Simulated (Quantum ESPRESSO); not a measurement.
# Mn2Sb: orders under uniaxial strain

Aim: follow moments and order energies of Mn2Sb with uniaxial strain.

Method: PBEsol; plane waves with GBRV 1.5 PBEsol potentials, no spin-orbit coupling, in Quantum ESPRESSO 7.5.

This is a report of a sequence of runs, with most program output left out.

### 1. Starting point

The structure is tetragonal, space group P4/nmm (No. 129). The conventional cell has a = 4.078 Å, b = 4.078 Å, c = 6.557 Å, α = 90.00°, β = 90.00°, γ = 90.00°. Nearest to Mn lie 4 Sb at 2.74 Å and 8 Mn at 2.79 to 2.88 Å. Nearest to Mn lie 4 Mn at 2.79 Å and 5 Sb at 2.83 to 2.88 Å. Nearest to Sb lie 9 Mn at 2.74 to 2.88 Å. Farther neighbours are not listed.

The cell comes from the Crystallography Open Database.

### 2. Factor along z 0.94, ferro ++++

Lengths along Cartesian z scale by the factor. Atoms keep their fractional places. Seeded atoms are those given a starting moment.

The input, pw.in:

```
&CONTROL
  calculation = 'scf'
  prefix = 'pwscf'
  outdir = './tmp'
  pseudo_dir = './pseudo'
  disk_io = 'nowf'
  tprnfor = .true.
  tstress = .true.
/
&SYSTEM
  ibrav = 0
  nat = 6
  ntyp = 2
  ecutwfc = 40
  ecutrho = 280
  nbnd = 64
  occupations = 'smearing'
  smearing = 'fd'
  degauss = 0.00734986
  nspin = 2
  starting_magnetization(1) = 0.2333
  starting_magnetization(2) = 0
/
&ELECTRONS
  conv_thr = 1.2d-08
  electron_maxstep = 150
  mixing_beta = 0.3
/
ATOMIC_SPECIES
Mn     54.9380 mn_pbesol_v1.5.uspp.F.UPF
Sb    121.7600 sb_pbesol_v1.4.uspp.F.UPF
CELL_PARAMETERS angstrom
   4.0780000000    0.0000000000    0.0000000000
   0.0000000000    4.0780000000    0.0000000000
   0.0000000000    0.0000000000    6.1635800000
ATOMIC_POSITIONS crystal
Mn      0.0000000000    0.0000000000    0.0000000000
Mn      0.5000000000    0.5000000000    0.0000000000
Mn      0.5000000000    0.0000000000    0.2897000000
Mn      0.0000000000    0.5000000000    0.7103000000
Sb      0.5000000000    0.0000000000    0.7207000000
Sb      0.0000000000    0.5000000000    0.2793000000
K_POINTS automatic
8 8 4 0 0 0
```

Command:

```sh
OMP_NUM_THREADS=1 mpirun -n 4 pw.x -nk 4 -in pw.in > pw.out
```

Run time: 95 s. Hardware: 4 MPI ranks of Intel Xeon Platinum 8488C (Sapphire Rapids), shared host; peak memory 0.74 GiB; 6.3 min of CPU time.

Spin moment in the atom's sphere by atom:

```csv
atom,spin moment in the atom's sphere (μB)
Mn1,2.20
Mn2,2.20
Mn3,3.35
Mn4,3.35
Sb5,-0.08
Sb6,-0.08
```

This step gave:

- smearing term TS: 0.2018 eV
- pressure: -6.390 GPa
- magnetization: 11.23 μB
- absolute magnetization: 11.89 μB
- final state: ferromagnetic

### 3. Factor along z 0.94, antiferro ++--

The input, pw.in:

```
&CONTROL
  calculation = 'scf'
  prefix = 'pwscf'
  outdir = './tmp'
  pseudo_dir = './pseudo'
  disk_io = 'nowf'
  tprnfor = .true.
  tstress = .true.
/
&SYSTEM
  ibrav = 0
  nat = 6
  ntyp = 3
  ecutwfc = 40
  ecutrho = 280
  nbnd = 57
  occupations = 'smearing'
  smearing = 'fd'
  degauss = 0.00734986
  nspin = 2
  starting_magnetization(1) = 0.2333
  starting_magnetization(2) = -0.2333
  starting_magnetization(3) = 0
/
&ELECTRONS
  conv_thr = 1.2d-08
  electron_maxstep = 150
  mixing_beta = 0.3
/
ATOMIC_SPECIES
Mn1    54.9380 mn_pbesol_v1.5.uspp.F.UPF
Mn2    54.9380 mn_pbesol_v1.5.uspp.F.UPF
Sb    121.7600 sb_pbesol_v1.4.uspp.F.UPF
CELL_PARAMETERS angstrom
   4.0780000000    0.0000000000    0.0000000000
   0.0000000000    4.0780000000    0.0000000000
   0.0000000000    0.0000000000    6.1635800000
ATOMIC_POSITIONS crystal
Mn1     0.0000000000    0.0000000000    0.0000000000
Mn1     0.5000000000    0.5000000000    0.0000000000
Mn2     0.5000000000    0.0000000000    0.2897000000
Mn2     0.0000000000    0.5000000000    0.7103000000
Sb      0.5000000000    0.0000000000    0.7207000000
Sb      0.0000000000    0.5000000000    0.2793000000
K_POINTS automatic
8 8 4 0 0 0
```

It took 1.7 min on 4 MPI ranks; peak memory 0.69 GiB.

Spin moment in the atom's sphere by atom:

```csv
atom,spin moment in the atom's sphere (μB)
Mn1,2.30
Mn2,2.30
Mn3,-3.53
Mn4,-3.53
Sb5,-0.02
Sb6,-0.02
```

This step gave:

```
smearing term TS       : 0.1684 eV
pressure               : -5.320 GPa
magnetization          : -2.73 μB
absolute magnetization : 12.49 μB
final state            : ferrimagnetic
```

### 4. Factor along z 0.94, no spin polarisation

The input, pw.in:

```
&CONTROL
  calculation = 'scf'
  prefix = 'pwscf'
  outdir = './tmp'
  pseudo_dir = './pseudo'
  disk_io = 'nowf'
  tprnfor = .true.
  tstress = .true.
/
&SYSTEM
  ibrav = 0
  nat = 6
  ntyp = 2
  ecutwfc = 40
  ecutrho = 280
  nbnd = 57
  occupations = 'smearing'
  smearing = 'fd'
  degauss = 0.00734986
/
&ELECTRONS
  conv_thr = 1.2d-08
  electron_maxstep = 150
  mixing_beta = 0.3
/
ATOMIC_SPECIES
Mn     54.9380 mn_pbesol_v1.5.uspp.F.UPF
Sb    121.7600 sb_pbesol_v1.4.uspp.F.UPF
CELL_PARAMETERS angstrom
   4.0780000000    0.0000000000    0.0000000000
   0.0000000000    4.0780000000    0.0000000000
   0.0000000000    0.0000000000    6.1635800000
ATOMIC_POSITIONS crystal
Mn      0.0000000000    0.0000000000    0.0000000000
Mn      0.5000000000    0.5000000000    0.0000000000
Mn      0.5000000000    0.0000000000    0.2897000000
Mn      0.0000000000    0.5000000000    0.7103000000
Sb      0.5000000000    0.0000000000    0.7207000000
Sb      0.0000000000    0.5000000000    0.2793000000
K_POINTS automatic
8 8 4 0 0 0
```

Elapsed: 41 s, on 4 MPI ranks; peak memory 0.54 GiB.

Numbers from this step:

```
smearing term TS : 0.4272 eV
pressure         : -21.18 GPa
final state      : non-magnetic (no spin polarisation)
```

### 5. Factor along z 1.06, ferro ++++

pw.in: that of step 4 with these lines changed.

```diff
@@ -15,3 +15,3 @@
   ecutrho = 280
-  nbnd = 57
+  nbnd = 64
   occupations = 'smearing'
@@ -19,2 +19,5 @@
   degauss = 0.00734986
+  nspin = 2
+  starting_magnetization(1) = 0.2333
+  starting_magnetization(2) = 0
 /
@@ -31,3 +34,3 @@
    0.0000000000    4.0780000000    0.0000000000
-   0.0000000000    0.0000000000    6.1635800000
+   0.0000000000    0.0000000000    6.9504200000
 ATOMIC_POSITIONS crystal
```

It took 1.7 min on 4 MPI ranks; peak memory 0.88 GiB; 6.8 min of CPU time.

Read from the output:

```
smearing term TS       : 0.1616 eV
pressure               : -9.874 GPa
magnetization          : 13.93 μB
absolute magnetization : 14.60 μB
final state            : ferromagnetic
largest moment         : 3.754 μB
```

### 6. All points

The runs not shown differ from these in the moved quantity alone.

Ferrimagnetic means that a moment over 0.15 μB on a transition or rare-earth metal, induced ones included, opposes the net moment. Final states:

```csv
c axis,ferro ++++,antiferro ++--,no spin polarisation
0.94,ferromagnetic,ferrimagnetic,non-magnetic
0.97,ferromagnetic,ferrimagnetic,non-magnetic
1,ferromagnetic,ferrimagnetic,non-magnetic
1.03,ferromagnetic,ferrimagnetic,non-magnetic
1.06,ferromagnetic,ferrimagnetic,non-magnetic
```

Table of largest site moment by c axis:

```csv
c axis (factor),ferro ++++ (μB),antiferro ++-- (μB)
0.9400,3.35,3.53
0.9700,3.49,3.66
1.0000,3.61,3.75
1.0300,3.69,3.83
1.0600,3.75,3.90
```

Table of energy less that of the parallel start by c axis; values in meV a seeded atom:

```csv
c axis (factor),antiferro ++--,no spin polarisation
0.9400,-98.0,471
0.9700,-101,563
1.0000,-98.7,661
1.0300,-92.7,760
1.0600,-85.3,859
```

Energy over the lowest against c axis; values in meV an atom:

```csv
c axis (factor),ferro ++++,antiferro ++--,no spin polarisation
0.9400,65.3,0,380
0.9700,74.5,6.88,450
1.0000,93.8,28.1,534
1.0300,122,60.1,629
1.0600,157,100,730
```

### 7. Summary of results

| Item | Value |
| --- | --- |
| moment, parallel start | 3.35 to 3.75 μB |
| states met from these starts | ferrimagnetic and ferromagnetic |

In words: The moment of the parallel start goes from 3.35 μB at 0.94 to 3.75 μB at 1.06. The net moment of the cell goes from 11.2 to 13.9 μB. The radius of the spheres follows the nearest distance, so part of the change of the site moments is the spheres'. The largest moment of the start antiferro ++-- lies between 3.53 and 3.90 μB. The start antiferro ++-- lies under the parallel one at every finished point, by 85.3 to 101 meV a seeded atom. Energies are free energies at an electronic temperature of 1160 K, which lowers moments and differences where the moments are itinerant.

[Logs and program files are shortened in this print: banners, set-up blocks, solver, clock and traceback lines can be left out without a mark of their own.]

[Logs are printed without paths, hosts, clocks, repeated set-up lines and the standing remarks that a program may print on its own settings, such as how far it seeks lower states.]

[Hosts, paths, dates, database ids (printed as entryN), source tags and the programs' standing remarks are cut or masked in the printed files.]

[Where a cell is said to come from a database of computed structures, the database is the Materials Project.]
